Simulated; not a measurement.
**Formation energy and levels of the vacancy V_O in ZrO2 (P2_1/c)**

Aim: at which Fermi levels does V_O in ZrO2 (P2_1/c) change its charge? The model is a cell of 384 host atoms with 1 O taken out.

Method: place-levels on PBEsol runs: charge-transition levels and formation energies with image-charge correction and potential alignment at the atomic sites; PAW set soft_1.

## Step 1: Set-up

The cell holds 383 atoms: 128 Zr and 255 O. Its edges and angles: a = 19.033 Å, b = 17.022 Å, c = 19.033 Å, α = 110.9°, β = 113.6°, γ = 108.3°. It derives from ZrO2 (space group P2_1/c). Nearest the centre at fractional (0.501, 0.478, 0.558): Zr250 at 2.05 Å, Zr4 at 2.06 Å, Zr348 at 2.15 Å, O360 at 2.54 Å, O143 at 2.58 Å, O356 at 2.80 Å, O72 at 2.80 Å, O44 at 2.83 Å.

Known beforehand: the electronic dielectric constant, principal values (5.00, 5.46, 5.47), and the static one, principal values (16.87, 21.49, 23.56), computed on the host (DFPT, PBEsol).

The cell's shortest repeat is 17.0 Å.

## Step 2: Charge states

Levels follow from differences of total energies between charge states, each relaxed by itself.

Each atom starts 0.04 Å or so off its site in a random direction. Forces are taken at the zone centre alone. The cell holds 1 electron fewer than the neutral one, with a uniform background that keeps it neutral on the whole. The electron count is odd, so at least one spin is unpaired; this run locks the moment at 1 μB.

One of the inputs; charge, spin and start change from state to state.

The input, qp1_M1.relax/input.yaml:

```yaml
crystal:
  lattice:
    - [-6.00460794, 5.21122792, 5.2300441]
    - [4.25120869, -5.21122792, 5.2158191]
    - [6.00460794, 5.21122792, -5.2300441]
  atoms:
    - { symbol: Zr, position: [0.373627, 0.256687, 0.839788] }
    - { symbol: Zr, position: [0.373627, 0.756687, 0.339788] }
    - { symbol: Zr, position: [0.873627, 0.256687, 0.339788] }
    - { symbol: Zr, position: [0.873627, 0.756687, 0.839788] }
    - { symbol: Zr, position: [0.416899, 0.006687, 0.13306] }
    - { symbol: Zr, position: [0.416899, 0.506687, 0.63306] }
    - { symbol: Zr, position: [0.916899, 0.006687, 0.63306] }
    - { symbol: Zr, position: [0.916899, 0.506687, 0.13306] }
    - { symbol: Zr, position: [0.083101, 0.493313, 0.86694] }
    - { symbol: Zr, position: [0.083101, 0.993313, 0.36694] }
    - { symbol: Zr, position: [0.583101, 0.493313, 0.36694] }
    - { symbol: Zr, position: [0.583101, 0.993313, 0.86694] }
    - { symbol: Zr, position: [0.126373, 0.243313, 0.160212] }
    - { symbol: Zr, position: [0.126373, 0.743313, 0.660212] }
    - { symbol: Zr, position: [0.626373, 0.243313, 0.660212] }
    - { symbol: Zr, position: [0.626373, 0.743313, 0.160212] }
    - { symbol: O, position: [0.002436, 0.455663, 0.616751] }
    - { symbol: O, position: [0.002436, 0.955663, 0.116751] }
    - { symbol: O, position: [0.502436, 0.455663, 0.116751] }
    - { symbol: O, position: [0.502436, 0.955663, 0.616751] }
    - { symbol: O, position: [0.338911, 0.205663, 0.203227] }
    - { symbol: O, position: [0.338911, 0.705663, 0.703227] }
    - { symbol: O, position: [0.838911, 0.205663, 0.703227] }
    - { symbol: O, position: [0.838911, 0.705663, 0.203227] }
    - { symbol: O, position: [0.139103, 0.285913, 0.404528] }
    - { symbol: O, position: [0.139103, 0.785913, 0.904528] }
    - { symbol: O, position: [0.639103, 0.285913, 0.904528] }
    - { symbol: O, position: [0.639103, 0.785913, 0.404528] }
    - { symbol: O, position: [0.118615, 0.464087, 0.10319] }
    - { symbol: O, position: [0.118615, 0.964087, 0.60319] }
    - { symbol: O, position: [0.618615, 0.464087, 0.60319] }
    - { symbol: O, position: [0.618615, 0.964087, 0.10319] }
    - { symbol: O, position: [0.381385, 0.035913, 0.89681] }
    - { symbol: O, position: [0.381385, 0.535913, 0.39681] }
    - { symbol: O, position: [0.881385, 0.035913, 0.39681] }
    - { symbol: O, position: [0.881385, 0.535913, 0.89681] }
    - { symbol: O, position: [0.360897, 0.214087, 0.595472] }
    - { symbol: O, position: [0.360897, 0.714087, 0.095472] }
    - { symbol: O, position: [0.860897, 0.214087, 0.095472] }
    - { symbol: O, position: [0.860897, 0.714087, 0.595472] }
    - { symbol: O, position: [0.161089, 0.294337, 0.796773] }
    - { symbol: O, position: [0.161089, 0.794337, 0.296773] }
    - { symbol: O, position: [0.661089, 0.294337, 0.296773] }
    - { symbol: O, position: [0.661089, 0.794337, 0.796773] }
    - { symbol: O, position: [0.497564, 0.044337, 0.383249] }
    - { symbol: O, position: [0.497564, 0.544337, 0.883249] }
    - { symbol: O, position: [0.997564, 0.044337, 0.883249] }
    - { symbol: O, position: [0.997564, 0.544337, 0.383249] }
  supercell: [2, 2, 2]
  defects: [{ vacancy: 257 }]
total_charge: 1
basis:
  ecutwfc: 420
  xc_grid: 2
hamiltonian:
  xc: pbesol
  pseudopotentials: { kind: paw, paw: { folder: soft_1 }, xc_functional: pbe }
kpoints:
  mp_grid: { grid: [1, 1, 1] }
magnetization:
  spin_polarized: true
  initial_magnetization: 1
  spin_locking: { lock_magnetization: hard }
scf:
  occupations: { method: fixed }
  max_iter: 80
output:
  forces: true
  charged_corrections:
    epsilon: [[5.4, 0.0, 0.17], [0.0, 5.46, 0.0], [0.17, 0.0, 5.07]]
    static_epsilon: [[23.33, 0.0, 1.23], [0.0, 21.49, 0.0], [1.23, 0.0, 17.1]]
    defect_position: [0.501218, 0.477831, 0.558376]
relax:
  f_tol: 0.02
  max_steps: 60
  random_displacement: { amplitude: 0.04, seed: 146 }
checkpoint:
  write: "../qp1_M1.relax.run"
  compress: false
  write_wavefunctions: true
  write_every: 100000
```

Command:

```
$ dft run input.yaml --threads 32 --pin off --max-ram 84787MiB --backend cuda --events-out ev --progress --plain --runs-dir out --max-vram 78GiB
```

The energy is taken again at one point at (¼, ¼, ¼), on the same structure.

The run of this state that the levels use, under PBEsol:

The input, qp1_M1.quarter/input.yaml:

```yaml
crystal:
  checkpoint: "../qp1_M1.relax.run"
  host: checkpoint
total_charge: 1
basis:
  ecutwfc: 420
  xc_grid: 2
hamiltonian:
  xc: pbesol
  pseudopotentials: { kind: paw, paw: { folder: soft_1 }, xc_functional: pbe }
kpoints:
  mp_grid: { grid: [1, 1, 1], shift: [0.25, 0.25, 0.25] }
magnetization:
  spin_polarized: true
  initial_magnetization: 1
  spin_locking: { lock_magnetization: hard }
scf:
  occupations: { method: fixed }
  max_iter: 80
output:
  forces: true
  charged_corrections:
    epsilon: [[5.4, 0.0, 0.17], [0.0, 5.46, 0.0], [0.17, 0.0, 5.07]]
    static_epsilon: [[23.33, 0.0, 1.23], [0.0, 21.49, 0.0], [1.23, 0.0, 17.1]]
    defect_position: [0.501218, 0.477831, 0.558376]
  eigenvalues: true
  eigenstates: { localisation: true }
  efg: {}
checkpoint:
  read: "../qp1_M1.relax.run"
  write: "../qp1_M1.quarter.run"
  compress: false
  write_wavefunctions: false
  write_every: 100000
```

Relaxations under PBEsol at the zone centre alone; times on 1 × NVIDIA GB200 with 32 threads of Arm Neoverse V2, shared host:

```
charge  moment (μB)  occupations    outcome  steps  largest displacement against the far atoms (Å)  time
     0            0        fixed  converged     10                                            0.09  36 s
    +1            1        fixed  converged      5                                            0.18  33 s
```

Single points under PBEsol at one point at (¼, ¼, ¼); times on 1 × NVIDIA GB200 with 32 threads of Arm Neoverse V2, shared host:

| charge | moment (μB) | occupations | outcome | time |
| --- | --- | --- | --- | --- |
| 0 | 0 | fixed | converged | 17 s |
| +1 | 1 | fixed | converged | 40 s |

Distances (Å) from the ideal centre to the nearest atoms after relaxation with PBEsol:

| charge | moment (μB) | 1. | 2. | 3. | 4. | 5. | 6. |
| --- | --- | --- | --- | --- | --- | --- | --- |
| 0 | 0 | Zr 2.01 | Zr 2.06 | Zr 2.17 | O 2.46 | O 2.53 | O 2.72 |
| +1 | 1 | Zr 2.16 | Zr 2.17 | Zr 2.23 | O 2.36 | O 2.51 | O 2.65 |

## Step 3: Levels against the band edges, PBEsol, the zone centre alone

qp1_M1.gamma/input.yaml, as its differences from qp1_M1.quarter/input.yaml of step 2:

```diff
@@ -11,3 +11,3 @@
 kpoints:
-  mp_grid: { grid: [1, 1, 1], shift: [0.25, 0.25, 0.25] }
+  mp_grid: { grid: [1, 1, 1] }
 magnetization:
@@ -26,7 +26,5 @@
   eigenvalues: true
-  eigenstates: { localisation: true }
-  efg: {}
 checkpoint:
   read: "../qp1_M1.relax.run"
-  write: "../qp1_M1.quarter.run"
+  write: "../qp1_M1.gamma.run"
   compress: false
```

The job ended after 6 s (1 × NVIDIA GB200 with 32 threads of Arm Neoverse V2, shared host; peak memory 5.3 GiB; 19 s of CPU time).

The input, levels.gamma.yaml:

```yaml
host:
  run: host.gamma.run
states: [q0.gamma.run, qp1_M1.gamma.run]
geometry_from:
  q0.gamma.run: q0.relax.run
  qp1_M1.gamma.run: qp1_M1.relax.run
  host.gamma.run: host.relax.run
chemical_potentials:
  O:
    energy: -558.291301
    dataset: <sha256 of the dataset>
```

Command:

```
$ dft place-levels levels.gamma.yaml -- --threads 32 --pin off --max-ram 84787MiB --backend cuda --max-vram 78GiB
```

Numbers of over 12 decimals in the logs are rounded to 6 here.

The log of the run:

```text
(+1/0) 3.031 eV above the valence edge, 0.565 eV under the conduction edge
formation energy of charge +1: +3.202 eV with the Fermi level at the valence edge
formation energy of charge 0: +6.233 eV with the Fermi level at the valence edge
  edges by pbesol, gap 3.595 eV; the host is sampled to repeats of 17.02 Å
[... the lines on each state left out ...]
```

The job ended after 0.44 s (32 threads).

Under PBEsol the gap is 3.60 eV, (+1/0) 3.03 eV.

## Step 4: place-levels, PBEsol, one point at (¼, ¼, ¼)

A charged cell interacts with its images and the background, and its potential has another zero than the host's. place-levels removes the first by a point-charge model, screened by the static dielectric constant since the ions have relaxed around the charge, and the second by comparing potentials at atoms far from the defect.

The host is a run of the defect-free crystal in the same cutoffs, grids and k-points, so that basis and sampling errors cancel in part in the differences. The host is run in a cell of 48 atoms on a matching mesh. Its band edges are searched through the zone by a band path, so the gap is smaller than, or equal to, that on the mesh. Chemical potentials are energies per atom of O (O2 molecule), run with the same functional and cutoff.

The input, levels.quarter.yaml:

```yaml
host:
  run: host.quarter.run
states: [q0.quarter.run, qp1_M1.quarter.run]
geometry_from:
  q0.quarter.run: q0.relax.run
  qp1_M1.quarter.run: qp1_M1.relax.run
  host.quarter.run: host.relax.run
chemical_potentials:
  O:
    energy: -558.291301
    dataset: <sha256 of the dataset>
```

Command:

```
$ dft place-levels levels.quarter.yaml -- --threads 32 --pin off --max-ram 84787MiB --backend cuda --max-vram 78GiB
```

The log of the run:

```text
(+1/0) 3.032 eV above the valence edge, 0.564 eV under the conduction edge
formation energy of charge +1: +3.204 eV with the Fermi level at the valence edge
formation energy of charge 0: +6.236 eV with the Fermi level at the valence edge
  edges by pbesol, gap 3.596 eV; the host is sampled to repeats of 26.92 Å
  the defect's cells are sampled to repeats of 26.92 Å, like sampling
  charge +1: -672191.9154 eV with its correction of +0.040 eV, at epsilon [[23.33, 0, 1.23], [0, 21.49, 0], [1.23, 0, 17.1]], aligned at sites: -0.0217 eV, mean over 163 atomic sites at or beyond 8.51 Å from the defect at [0.5012, 0.4778, 0.5584], with [...]
  charge 0: +0.000 eV for its dipole among its images, +0.000 omitted
  of states[1] (qp1_M1.quarter.run): how wide its charge is, is not read beside other atoms or cores, and a band state would take no correction. [...]
```

Run time: 0.46 s. Hardware: 32 threads.

Under PBEsol the gap is 3.60 eV, (+1/0) 3.03 eV; the stage before (PBEsol, at other k-points) gave a gap of 3.60 eV and levels within 0.00 eV of these.

Levels between the charges placed, in eV above the valence top:

|  | gap (eV) | (+1/0) |
| --- | --- | --- |
| PBEsol | 3.60 | 3.03 |

Corrections by state:

```csv
charge,moment (μB),image terms and alignment (eV),band filling (eV),ε used,"over the lowest of its charge, as the program ranks them, band filling apart (eV)"
+1,1.0,0.040,-,"principal values (16.87, 21.49, 23.56)",0.000
0,0.0,0.000,-,-,0.000
```

From the program's caveats on the states, each cut to its opening words:

- charge +1 (1 μB): how wide its charge is, is not read beside other atoms or cores, and a band state would take no correction
- charge +1 (1 μB): flagged: stability check not made

Chemical potentials of the elements' reference phases, run alike. Formation energies (elemental references), with the Fermi level at the valence top and at the conduction bottom (gap 3.60 eV):

| charge | at valence top (eV) | at conduction bottom (eV) | correction included (eV) |
| --- | --- | --- | --- |
| +1 | 3.20 | 6.80 | 0.04 |
| 0 | 6.24 | 6.24 | 0.00 |

```tsv
Fermi level (eV)	lowest formation energy (eV)
0.00	3.20
0.33	3.53
0.65	3.86
0.98	4.18
1.31	4.51
1.63	4.84
1.96	5.17
2.29	5.49
2.62	5.82
2.94	6.15
3.27	6.24
3.60	6.24
```

## Step 5: Side by side

Levels between neighbouring charges, in eV above each run's own valence top:

```csv
,gap (eV),(+1/0),GPU time a state at this stage (restarts are quicker than cold starts)
"PBEsol, zone centre alone",3.60,3.03,4.9 s
"PBEsol, (¼, ¼, ¼)",3.60,3.03,29 s
```

## Step 6: Summary of results

- gap of the host: 3.60 eV (PBEsol)
- level (plus 1/0): 3.03 eV above the valence top
- lowest of the charges placed, just above the valence top (0.02 eV): +1
- lowest of the charges placed, just below the conduction bottom (0.02 eV): 0
- lowest formation energy at mid-gap of the charges run, elemental references: 5.00 eV

In words: Of the charges placed (0 and +1), the lowest changes at 3.03 eV (+1/0) above the valence top, in a gap of 3.60 eV. Charges above +1 and below 0 were not placed, so these runs say nothing of levels that involve them. States placed: +1 at 1 μB; 0 at 0 μB. Other spin states or structures, where not listed, weren't placed. Charge 0 ran without spin polarisation alone, with filled and empty levels under 1 eV apart; a triplet, if lower, would move its levels. What this leaves open: one k-point off the zone centre stands for the whole zone; PBEsol makes the gap too small and tends to spread out bound carriers; where a gas molecule sets a chemical potential or the host's formation energy, its binding is uncorrected.

[Logs are printed without paths, hosts, clocks, repeated set-up lines and the standing remarks that a program may print on its own settings, such as how far it seeks lower states.]

[Hosts, paths, dates, database ids (printed as entryN), source tags and the programs' standing remarks are cut or masked in the printed files.]

[Where a table of states has a column of steps, it counts the stored structures, which are thinned; the runs took as many ionic steps or more.]

[A defect's name tells the site on which it was built; relaxed atoms can leave that site.]

[For some hosts the program warned that the k-mesh of the response run may be too coarse for force constants and the static dielectric constant; such warnings are not shown here.]
